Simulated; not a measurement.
# H_F (−1) in a 80-atom cell of BaLiF3 (Pm-3m)

How does the lattice of BaLiF3 (Pm-3m) respond to H_F at charge −1, and which states lie at the filling edge? The model is a cell of 80 host atoms with 1 F taken out and 1 H put in.

Method: plane-wave PAW DFT, PBEsol; relaxation and single points of a defect supercell at fixed charge in a uniform background.

### 1. Starting point

The cell holds 80 atoms: 16 Ba, 16 Li, 47 F and 1 H. Its edges and angles: a = 11.197 Å, b = 11.197 Å, c = 11.197 Å, α = 60.0°, β = 60.0°, γ = 60.0°. It derives from BaLiF3 (space group Pm-3m). Nearest the centre at fractional (0.500, 0.250, 0.750): H55 at 0.00 Å, Li14 at 1.98 Å, Li53 at 1.98 Å, F49 at 2.80 Å, F40 at 2.80 Å, Ba41 at 2.80 Å, F58 at 2.80 Å, Ba71 at 2.80 Å. The cell carries charge −1.

Coordinates:

```xyz
80
Lattice="0.0000 7.9172 7.9172 7.9172 0.0000 7.9172 7.9172 7.9172 0.0000" Properties=species:S:1:pos:R:3 pbc="T T T"
Ba    0.0000    0.0000    0.0000
Ba    3.9586    3.9586    3.9586
Li    1.9793    1.9793    1.9793
Li    5.9379    5.9379    5.9379
F     3.9586    1.9793    1.9793
F     0.0000    1.9793    1.9793
F     1.9793    1.9793    0.0000
F     1.9793    1.9793    3.9586
F     1.9793    0.0000    1.9793
F     1.9793    3.9586    1.9793
Ba    3.9586    3.9586    0.0000
Ba    7.9172    7.9172    3.9586
Li    5.9379    5.9379    1.9793
Li    9.8965    9.8965    5.9379
F     7.9172    5.9379    1.9793
F     3.9586    5.9379    1.9793
F     5.9379    5.9379    0.0000
F     5.9379    5.9379    3.9586
F     5.9379    3.9586    1.9793
F     5.9379    7.9172    1.9793
Ba    3.9586    0.0000    3.9586
Ba    7.9172    3.9586    7.9172
Li    5.9379    1.9793    5.9379
Li    9.8965    5.9379    9.8965
F     7.9172    1.9793    5.9379
F     3.9586    1.9793    5.9379
F     5.9379    1.9793    3.9586
F     5.9379    1.9793    7.9172
F     5.9379    0.0000    5.9379
F     5.9379    3.9586    5.9379
Ba    7.9172    3.9586    3.9586
Ba   11.8758    7.9172    7.9172
Li    9.8965    5.9379    5.9379
Li   13.8551    9.8965    9.8965
F    11.8758    5.9379    5.9379
F     7.9172    5.9379    5.9379
F     9.8965    5.9379    3.9586
F     9.8965    5.9379    7.9172
F     9.8965    3.9586    5.9379
F     9.8965    7.9172    5.9379
Ba    0.0000    3.9586    3.9586
Ba    3.9586    7.9172    7.9172
Li    1.9793    5.9379    5.9379
Li    5.9379    9.8965    9.8965
F     3.9586    5.9379    5.9379
F     0.0000    5.9379    5.9379
F     1.9793    5.9379    3.9586
F     1.9793    5.9379    7.9172
F     1.9793    3.9586    5.9379
F     1.9793    7.9172    5.9379
Ba    3.9586    7.9172    3.9586
Ba    7.9172   11.8758    7.9172
Li    5.9379    9.8965    5.9379
Li    9.8965   13.8551    9.8965
H     7.9172    9.8965    5.9379
F     3.9586    9.8965    5.9379
F     5.9379    9.8965    3.9586
F     5.9379    9.8965    7.9172
F     5.9379    7.9172    5.9379
F     5.9379   11.8758    5.9379
Ba    3.9586    3.9586    7.9172
Ba    7.9172    7.9172   11.8758
Li    5.9379    5.9379    9.8965
Li    9.8965    9.8965   13.8551
F     7.9172    5.9379    9.8965
F     3.9586    5.9379    9.8965
F     5.9379    5.9379    7.9172
F     5.9379    5.9379   11.8758
F     5.9379    3.9586    9.8965
F     5.9379    7.9172    9.8965
Ba    7.9172    7.9172    7.9172
Ba   11.8758   11.8758   11.8758
Li    9.8965    9.8965    9.8965
Li   13.8551   13.8551   13.8551
F    11.8758    9.8965    9.8965
F     7.9172    9.8965    9.8965
F     9.8965    9.8965    7.9172
F     9.8965    9.8965   11.8758
F     9.8965    7.9172    9.8965
F     9.8965   11.8758    9.8965
```

The host's dielectric constants go in as inputs: 2.69 for the electrons alone, 15.66 with the ions, from a response run on this crystal (DFPT, PBEsol) at that run's own cell.

The cell's shortest repeat is 11.2 Å.

The total moment is held at 1 μB.

### 2. Relaxing the atoms, PBEsol

Random displacements of about 0.05 Å break the site symmetry at the start, so that the relaxation can reach a distorted minimum if there is one. Forces are taken at one point at (¼, ¼, ¼). The cell holds 1 electron more than the neutral one, with a uniform background that keeps it neutral on the whole. The electron count is odd, so at least one spin is unpaired; this run locks the moment at 1 μB.

qm1_M1.relax/input.yaml

```yaml
crystal:
  lattice:
    - [0.0, 3.95861044, 3.95861044]
    - [3.95861044, 0.0, 3.95861044]
    - [3.95861044, 3.95861044, 0.0]
  atoms:
    - { symbol: Ba, position: [0.0, 0.0, 0.0] }
    - { symbol: Ba, position: [0.5, 0.5, 0.5] }
    - { symbol: Li, position: [0.25, 0.25, 0.25] }
    - { symbol: Li, position: [0.75, 0.75, 0.75] }
    - { symbol: F, position: [0.0, 0.5, 0.5] }
    - { symbol: F, position: [0.5, 0.0, 0.0] }
    - { symbol: F, position: [0.0, 0.0, 0.5] }
    - { symbol: F, position: [0.5, 0.5, 0.0] }
    - { symbol: F, position: [0.0, 0.5, 0.0] }
    - { symbol: F, position: [0.5, 0.0, 0.5] }
  supercell: [2, 2, 2]
  defects: [{ substitution: { at: 54, symbol: H } }]
total_charge: -1
basis:
  ecutwfc: 420
  xc_grid: 2
hamiltonian:
  xc: pbesol
kpoints:
  mp_grid: { grid: [1, 1, 1], shift: [0.25, 0.25, 0.25] }
magnetization:
  spin_polarized: true
  initial_magnetization: 1
  spin_locking: { lock_magnetization: hard }
scf:
  occupations: { method: fixed }
  max_iter: 80
output:
  forces: true
  charged_corrections: { epsilon: 2.69, static_epsilon: 15.66 }
relax:
  f_tol: 0.02
  max_steps: 80
  random_displacement: { amplitude: 0.05, seed: 3132 }
checkpoint:
  write: "../qm1_M1.relax.run"
  compress: false
  write_wavefunctions: true
  write_every: 100000
```

Started as:

```sh
> dft run input.yaml --threads 4 --pin off --max-ram 7536MiB --backend cpu --events-out ev --progress --plain --runs-dir out
```

Numbers of over 12 decimals in the logs are rounded to 6 here.

What it wrote:

```text
[... repeated set-up lines and file paths are left out, and long positions are rounded to six places ...]
Engine: dft, aarch64-unknown-linux-gnu
Pseudopotentials: kind: paw
Pseudopotential: Ba, paw, valence charge 10, recommended cutoff 420 eV (normal), Ba.paw
Pseudopotential: Li, paw, valence charge 3, recommended cutoff 420 eV (normal), Li.paw
Pseudopotential: F, paw, valence charge 7, recommended cutoff 420 eV (normal), F.paw
Pseudopotential: H, paw, valence charge 1, recommended cutoff 420 eV (normal), H.paw
Functional definition: PBEsol
  exchange = pbesol_x
  correlation = pbesol_c
Crystal: 80 atoms, lattice volume = 992.541 Å³
Basis set: ecut = 420 eV, 19579 PW (Γ), exchange–correlation on 150×150×150 points (8 copies of the dense FFT grid, shifted against one another)
Bands: 350, of which v1, the nominal top of the filled ones, is band 270 counted from 1 (269 counted from 0)
Symmetry: 1 space group operations
k-points: 1
Non-local potential: Ba, projectors of the file, l = 0: 3, l = 1: 2, l = 2: 2, l = 3: 2
Non-local potential: Li, projectors of the file, l = 0: 3, l = 1: 2, l = 2: 1
Non-local potential: F, projectors of the file, l = 0: 2, l = 1: 2, l = 2: 1
Non-local potential: H, projectors of the file, l = 0: 2, l = 1: 1
PAW form: soft (Blöchl's): semilocal exchange-correlation on the pseudo side does not see the compensation charge
PAW frozen core: Ba, regenerated for the run's functional, and the local potential with it (the file was generated under x = pbe(κ = 0.804, μ = 0.219515), c = pbe(β = 0.066725))
PAW frozen core: F, regenerated for the run's functional, and the local potential with it (the file was generated under x = pbe(κ = 0.804, μ = 0.219515), c = pbe(β = 0.066725))
PAW one-centre angular grid: Ba, 194 points (default); XC on 64 Gauss nodes
PAW one-centre angular grid: Li, 110 points (default); XC on 64 Gauss nodes
PAW one-centre angular grid: F, 110 points (default); XC on 64 Gauss nodes
PAW one-centre angular grid: H, 110 points (default); XC on 64 Gauss nodes
Initial density: superposition of atomic densities (chi_scale 0.1, normalization cell, long waves kept (reshape's long-wave potential 0.29 eV rms))
Starting moments: Σ|m| = 1 μB on 80 of 80 sites
Initial wavefunctions: pseudopotential atomic-orbital guess
Functional: x = pbesol(κ = 0.804, μ = 0.123457), c = pbesol(β = 0.046)
SCF iter   1: F=—  HF=-134876.776948 eV  |F-HF|=—  |Δ(HF+E_count)|=         —  Δρ=7.65e-2 (↑7.65e-2 ↓7.51e-2)  dr2=2.13e2  dr2_m=2.38e-2  M=1.000 μB ∫|m|=1.022 μB  β_m=0.30  ethr=3.10e-3  ⟨swp⟩=7.0  Hψ=2532  notcnv=0  defer=154
preconditioner: auto → Resta (q_TF=auto, 2.464 Å⁻¹)  ε∞=4.3  [insulator: Δε(μ)=0.072 eV  Ē_g=14.240 eV  n_scr=258 (ndim 8)  ℏωp=25.7 eV  f_vac=0.000  ε∞_Penn≈4.3]
spin=Collinear: Resta preconditioning applied to the charge; magnetization (m = ρ↑ − ρ↓) channel mixes plain (no charge-response kernel on spin).
SCF iter   2: F=—  HF=-134829.884706 eV  |F-HF|=—  |Δ(HF+E_count)|=    4.69e1  Δρ=2.31e-2 (↑2.31e-2 ↓2.21e-2)  dr2=3.37e1  dr2_m=1.50e-2  M=1.000 μB ∫|m|=1.067 μB  β_m=0.37  ethr=3.10e-3  ⟨swp⟩=4.5  Hψ=1222  notcnv=0  defer=156
SCF iter   3: F=—  HF=-134821.873203 eV  |F-HF|=—  |Δ(HF+E_count)|=    8.01e0  Δρ=1.09e-2 (↑1.06e-2 ↓1.09e-2)  dr2=8.03e0  dr2_m=3.56e-3  M=1.000 μB ∫|m|=1.035 μB  β_m=0.68  ethr=3.10e-3  ⟨swp⟩=4.5  Hψ=1038  notcnv=0  defer=156
SCF iter   4: F=—  HF=-134819.091715 eV  |F-HF|=—  |Δ(HF+E_count)|=    2.78e0  Δρ=3.24e-3 (↑3.02e-3 ↓3.24e-3)  dr2=2.48e-1  dr2_m=9.55e-4  M=1.000 μB ∫|m|=1.115 μB  β_m=0.77  ethr=1.49e-3  ⟨swp⟩=6.0  Hψ=1266  notcnv=0  defer=157
SCF iter   5: F=—  HF=-134819.097048 eV  |F-HF|=—  |Δ(HF+E_count)|=   5.33e-3  Δρ=1.91e-3 (↑1.89e-3 ↓1.91e-3)  dr2=8.37e-2  dr2_m=1.01e-4  M=1.000 μB ∫|m|=1.119 μB  β_m=0.69  ethr=4.60e-5  ⟨swp⟩=3.5  Hψ=1207  notcnv=0  defer=157
SCF iter   6: F=—  HF=-134819.082119 eV  |F-HF|=—  |Δ(HF+E_count)|=   1.49e-2  Δρ=2.92e-4 (↑2.92e-4 ↓2.60e-4)  dr2=3.76e-3  dr2_m=1.30e-5  M=1.000 μB ∫|m|=1.123 μB  β_m=0.78  ethr=1.55e-5  ⟨swp⟩=3.0  Hψ=1201  notcnv=0  defer=157
SCF iter   7: F=—  HF=-134819.083721 eV  |F-HF|=—  |Δ(HF+E_count)|=   1.60e-3  Δρ=7.79e-5 (↑7.79e-5 ↓7.38e-5)  dr2=2.68e-4  dr2_m=1.14e-6  M=1.000 μB ∫|m|=1.126 μB  β_m=0.89  ethr=6.97e-7  ⟨swp⟩=3.5  Hψ=936  notcnv=0  defer=157
SCF iter   8: F=—  HF=-134819.083748 eV  |F-HF|=—  |Δ(HF+E_count)|=   2.73e-5  Δρ=5.54e-5 (↑5.54e-5 ↓5.47e-5)  dr2=7.49e-5  dr2_m=1.18e-7  M=1.000 μB ∫|m|=1.127 μB  β_m=0.78  ethr=4.97e-8  ⟨swp⟩=3.0  Hψ=1089  notcnv=0  defer=157
SCF iter   9: F=—  HF=-134819.083732 eV  |F-HF|=—  |Δ(HF+E_count)|=   1.62e-5  Δρ=1.72e-5 (↑1.72e-5 ↓1.62e-5)  dr2=9.13e-6  dr2_m=6.07e-8  M=1.000 μB ∫|m|=1.127 μB  β_m=0.83  ethr=1.86e-9  ⟨swp⟩=3.5  Hψ=2266  notcnv=0
SCF iter  10: F=-134819.083732 eV  HF=-134819.083732 eV  |F-HF|=1.73e-7  |Δ(HF+E_count)|=   2.85e-7  Δρ=4.11e-6 (↑4.11e-6 ↓3.47e-6)  dr2=7.45e-7  dr2_m=6.42e-9  M=1.000 μB ∫|m|=1.127 μB  ethr=1.69e-9  ⟨swp⟩=3.5  Hψ=1787  notcnv=0
SCF 1 converged in 10 iterations: F = -134819.083732 eV  dr2 = 7.45e-7
  greatest PAW one-centre occupation: 1.000 electrons in one spin orbital (limit 2), on the Li atom at site 12 (counted from 0), in its partial waves of l = 0
relax step   1: F+E_penalty+E_count = -134819.08373206 eV  Δ(F+E_penalty+E_count) = +0.000e0 eV  max|allowed force component| = 4.918e-1 eV/Å  Δτ_max = 0.0000 Å  (10 SCF iters, dr2 threshold 1.00e-5 eV, accepted)
[... the SCF cycles and remarks between the steps are left out from here to the last step ...]
relax step   2: F+E_penalty+E_count = -134818.62080399 eV  Δ(F+E_penalty+E_count) = +4.629e-1 eV  max|allowed force component| = 1.379e0 eV/Å  Δτ_max = 0.1950 Å  (9 SCF iters, dr2 threshold 1.51e-5 eV, rejected (line search))
relax step   3: F+E_penalty+E_count = -134819.52174459 eV  Δ(F+E_penalty+E_count) = -4.380e-1 eV  max|allowed force component| = 3.328e-2 eV/Å  Δτ_max = 0.0599 Å  (12 SCF iters, accepted)
relax step   4: F+E_penalty+E_count = -134819.52462723 eV  Δ(F+E_penalty+E_count) = -2.883e-3 eV  max|allowed force component| = 4.027e-2 eV/Å  Δτ_max = 0.0271 Å  (6 SCF iters, accepted)
SCF iter   1: F=—  HF=-134819.526518 eV  |F-HF|=—  |Δ(HF+E_count)|=         —  Δρ=4.25e-4 (↑4.25e-4 ↓4.09e-4)  dr2=3.36e-3  dr2_m=3.85e-6  M=1.000 μB ∫|m|=1.131 μB  β_m=0.30  ethr=1.37e-5  ⟨swp⟩=5.0  Hψ=1242  notcnv=0  defer=157
SCF iter   2: F=—  HF=-134819.526116 eV  |F-HF|=—  |Δ(HF+E_count)|=   4.02e-4  Δρ=2.98e-4 (↑2.98e-4 ↓2.88e-4)  dr2=1.70e-3  dr2_m=2.07e-6  M=1.000 μB ∫|m|=1.131 μB  β_m=0.65  ethr=6.23e-7  ⟨swp⟩=2.0  Hψ=722  notcnv=0  defer=155
SCF iter   3: F=—  HF=-134819.525746 eV  |F-HF|=—  |Δ(HF+E_count)|=   3.70e-4  Δρ=3.09e-5 (↑3.09e-5 ↓3.09e-5)  dr2=2.98e-5  dr2_m=7.52e-8  M=1.000 μB ∫|m|=1.131 μB  β_m=0.70  ethr=3.15e-7  ⟨swp⟩=2.0  Hψ=930  notcnv=0  defer=152
SCF iter   4: F=—  HF=-134819.526907 eV  |F-HF|=—  |Δ(HF+E_count)|=   1.16e-3  Δρ=1.59e-5 (↑1.59e-5 ↓1.59e-5)  dr2=7.17e-6  dr2_m=1.93e-8  M=1.000 μB ∫|m|=1.131 μB  β_m=0.70  ethr=5.53e-9  ⟨swp⟩=2.0  Hψ=1022  notcnv=0  defer=151
SCF iter   5: F=—  HF=-134819.526907 eV  |F-HF|=—  |Δ(HF+E_count)|=   5.76e-7  Δρ=3.76e-6 (↑3.76e-6 ↓3.52e-6)  dr2=4.35e-7  dr2_m=3.50e-9  M=1.000 μB ∫|m|=1.131 μB  β_m=0.85  ethr=1.33e-9  ⟨swp⟩=2.0  Hψ=991  notcnv=0  defer=151
SCF iter   6: F=-134819.526907 eV  HF=-134819.526907 eV  |F-HF|=3.46e-9  |Δ(HF+E_count)|=   1.33e-7  Δρ=1.23e-6 (↑1.23e-6 ↓1.11e-6)  dr2=4.74e-8  dr2_m=5.20e-10  M=1.000 μB ∫|m|=1.131 μB  ethr=1.86e-11  ⟨swp⟩=4.0  Hψ=2060  notcnv=0
SCF 5 converged in 6 iterations: F = -134819.526907 eV  dr2 = 4.74e-8
relax step   5: F+E_penalty+E_count = -134819.52690682 eV  Δ(F+E_penalty+E_count) = -2.280e-3 eV  max|allowed force component| = 2.304e-3 eV/Å  Δτ_max = 0.0167 Å  (6 SCF iters, accepted)
NSCF: frozen V_eff on 1 k-points
the band table was solved once a step of the walk had ended and its energy, with any forces and stress, was formed, with the checks that follow a solve (3179 applications of the Hamiltonian). They found nothing against the state; [...]
SCF converged after 6 iterations
Stability checked in part: among states of this total moment the steps that led to this state did not find it unstable. No probe was made; neither looks for a lower state of another moment (fixed_total_moment; see scf.lower_state_search)
Magnetization: 1.0000 μB (270.0000 up, 269.0000 down)
Absolute magnetization: 1.1465 μB (∫|ρ↑−ρ↓|, with the PAW one-centre terms)
Spin contamination: 0.0006 ħ² per cell (⟨S²⟩ above its minimum at these occupations)
Per-site moments (μB) at R_I (Å): [(0.017782, 1.154021), (0.017822, 1.153349), (1.4599769281839867e-6, 0.816158), [... 77 left out ...]
Free energy (F): -134819.526907 eV
Harris-Foulkes:  -134819.526907 eV  (|F-HF|=3.46e-9)
Internal energy: -134819.526907 eV  (E = F + TS)
E sigma→0 (E₀):  -134819.526907 eV
Fermi energy:    11.708874 (↑ 11.708874, ↓ 7.089281) eV
--- Per-component energies (eV) ---
  E_band       = -2280.049302
  E_kinetic    = 12836.935597
  E_local      = -30012.331362  (includes V_loc(G=0)·N_el)
  E_nonlocal   = 3874.567335
  E_hartree    = 11073.744215
  E_xc         = -6608.602158
  E_vxc        = -7253.182938  (∫ρ·V_xc dr)
  E_paw        = -91664.166319  (= ΣΔE_a)
  E_vpaw       = -3873.627654  (= ΣTr[D̂ρ^β])
  E_aug_tail   = 0.095525  (compensation charges beyond the density's cutoff)
  E_ewald      = -34324.187474
  E_core_change = 4.417734  (= ΣΔE_core)
  E_smearing   = -0.000000  (= −TS)
  E_closure    = 0.000000  (closes the sum)
  E_deformation_potential = -18.254580  (in the stress; not in F)
  Σ components = -134819.526907   (vs F -134819.526907, Δ=0.00e0)
--- Forces (eV/Å), atoms counted from 1 ---
  atom   1  Ba    -0.00022864    -0.00003111    -0.00037949
  atom   2  Ba     0.00026986     0.00055997    -0.00003297
  [... 5 atoms left out ...]
  atom   8  F     -0.00109101    -0.00024239    -0.00071784
  [... 5 atoms left out ...]
  atom  14  Li    -0.00020864     0.00070041     0.00053571
  [... 26 atoms left out ...]
  atom  41  Ba     0.00100514     0.00018043     0.00114896
  [... 7 atoms left out ...]
  atom  49  F     -0.00078591     0.00083286    -0.00016979
  [... 2 atoms left out ...]
  atom  52  Ba    -0.00032414    -0.00022307     0.00001946
  atom  53  Li    -0.00028902    -0.00026162    -0.00031871
  [... 1 atom left out ...]
  atom  55  H      0.00083206    -0.00131880    -0.00039683
  [... 2 atoms left out ...]
  atom  58  F      0.00038742    -0.00105279     0.00085908
  [... 1 atom left out ...]
  atom  60  F      0.00010785     0.00028442     0.00157389
  [... 16 atoms left out ...]
  atom  77  F      0.00038611     0.00079148     0.00061994
  [... 3 atoms left out ...]
  max |Σ_I F_I| component: 6.83e-5 eV/Å
--- Charged-cell corrections in eV (Makov–Payne, q = -1.000 e, ε = 15.660) ---
  F (periodic)     = -134819.526907  (uncorrected; the corrections below are reported, never added to it)
  E_corr1          = +0.133123  (monopole, q²α_M/2εL)
  F Makov-Payne    = -134819.393784  (F + E_corr1; no measured alignment; for a localised charge, not one spread in a band: unchecked)
  no potential alignment in this run, which stands beside a crystal: run the host's input off dft write-host-input, and read the two finished runs by dft place-levels (neither reads a slab, a wire or a sheet, whose cell leaves a vacuum)
--- Band table (eV) ---
  k-point 0 ↑: bands = ["-35.1352", "-35.1347", "-35.1343", "-35.1340", [... 342 left out ...] "16.2655", "16.3604", "16.3637", "16.3664"]
  k-point 0 ↓: bands = ["-35.1352", "-35.1347", "-35.1343", "-35.1340", [... 342 left out ...] "16.3362", "16.3951", "16.4207", "16.4270"]
--- Relaxed structure (5 steps of the walk, 4 accepted, 0 SCFs on fresh bases) ---
  F+E_penalty+E_count = -134819.52690682 eV   max|allowed force component| = 2.304e-3 eV/Å
  atoms:
    - { symbol: Ba, position: [0.000289, 2.8923529747381657e-5, -0.000265] }
    - { symbol: Ba, position: [0.250259, 0.249816, 0.250012] }
    [... 5 atoms left out ...]
    - { symbol: F, position: [0.250797, 0.249880, -0.000638] }
    [... 5 atoms left out ...]
    - { symbol: Li, position: [0.374159, 0.376019, 0.875983] }
    [... 26 atoms left out ...]
    - { symbol: Ba, position: [0.500258, 0.000104, -0.000354] }
    [... 7 atoms left out ...]
    - { symbol: F, position: [0.500332, 0.249963, -0.000704] }
    [... 2 atoms left out ...]
    - { symbol: Ba, position: [0.749974, 0.249899, 0.749919] }
    - { symbol: Li, position: [0.626353, 0.123774, 0.623804] }
    [... 1 atom left out ...]
    - { symbol: H, position: [0.500329, 0.249825, 0.749922] }
    [... 2 atoms left out ...]
    - { symbol: F, position: [0.749872, 0.249760, 0.500573] }
    [... 1 atom left out ...]
    - { symbol: F, position: [0.749619, 0.000265, 0.750055] }
    [... 16 atoms left out ...]
    - { symbol: F, position: [0.500274, 0.499364, 0.749808] }
    [... 3 atoms left out ...]
```

Wall time 4 min (4 threads of Arm Neoverse V1, shared host); peak memory 3.7 GiB.

The steps of the relaxation:

| step | energy less that of the first step (eV) | largest force component (eV/Å) |
| --- | --- | --- |
| 1 | 0.0000 | 0.4918 |
| 2 | 0.4629 | 1.3795 |
| 3 | -0.4380 | 0.0333 |
| 4 | -0.4409 | 0.0403 |
| 5 | -0.4432 | 0.0023 |

Relaxation step 2 was tried and not accepted.

The atoms that moved most (Å, from the sites as typed, ahead of the random displacement, the mean shift of all atoms taken out):

```
atom      dx      dy      dz  length
Li14   0.018   0.000   0.000   0.018
Li53  -0.017   0.000   0.000   0.017
 F59   0.005   0.004   0.001   0.007
 F58   0.004   0.002  -0.004   0.007
 F77  -0.005  -0.001  -0.004   0.006
 F60   0.004  -0.004  -0.002   0.006
 F49  -0.004  -0.004   0.001   0.006
 F57   0.004  -0.002   0.004   0.006
```

The largest force component ends at 0.0023 eV/Å, within the tolerance of 0.02 eV/Å. The energy fell by 0.44 eV, counted from the randomly displaced start.

Neighbours of H55 at the end:

| atom | distance (Å) |
| --- | --- |
| Li53 | 1.996 |
| Li14 | 1.997 |
| F60 | 2.793 |
| F49 | 2.793 |
| F58 | 2.793 |
| F77 | 2.793 |
| F59 | 2.793 |
| F8 | 2.793 |
| F57 | 2.793 |
| F40 | 2.794 |
| Ba52 | 2.796 |
| Ba41 | 2.796 |
| Ba12 | 2.796 |
| Ba71 | 2.798 |

(Part 1 of 2 ends here.)

[Logs are printed without paths, hosts, clocks, repeated set-up lines and the standing remarks that a program may print on its own settings, such as how far it seeks lower states.]

[Hosts, paths, dates, database ids (printed as entryN), source tags and the programs' standing remarks are cut or masked in the printed files.]

[A defect's name tells the site on which it was built; relaxed atoms can leave that site.]

[For some hosts the program warned that the k-mesh of the response run may be too coarse for force constants and the static dielectric constant; such warnings are not shown here.]
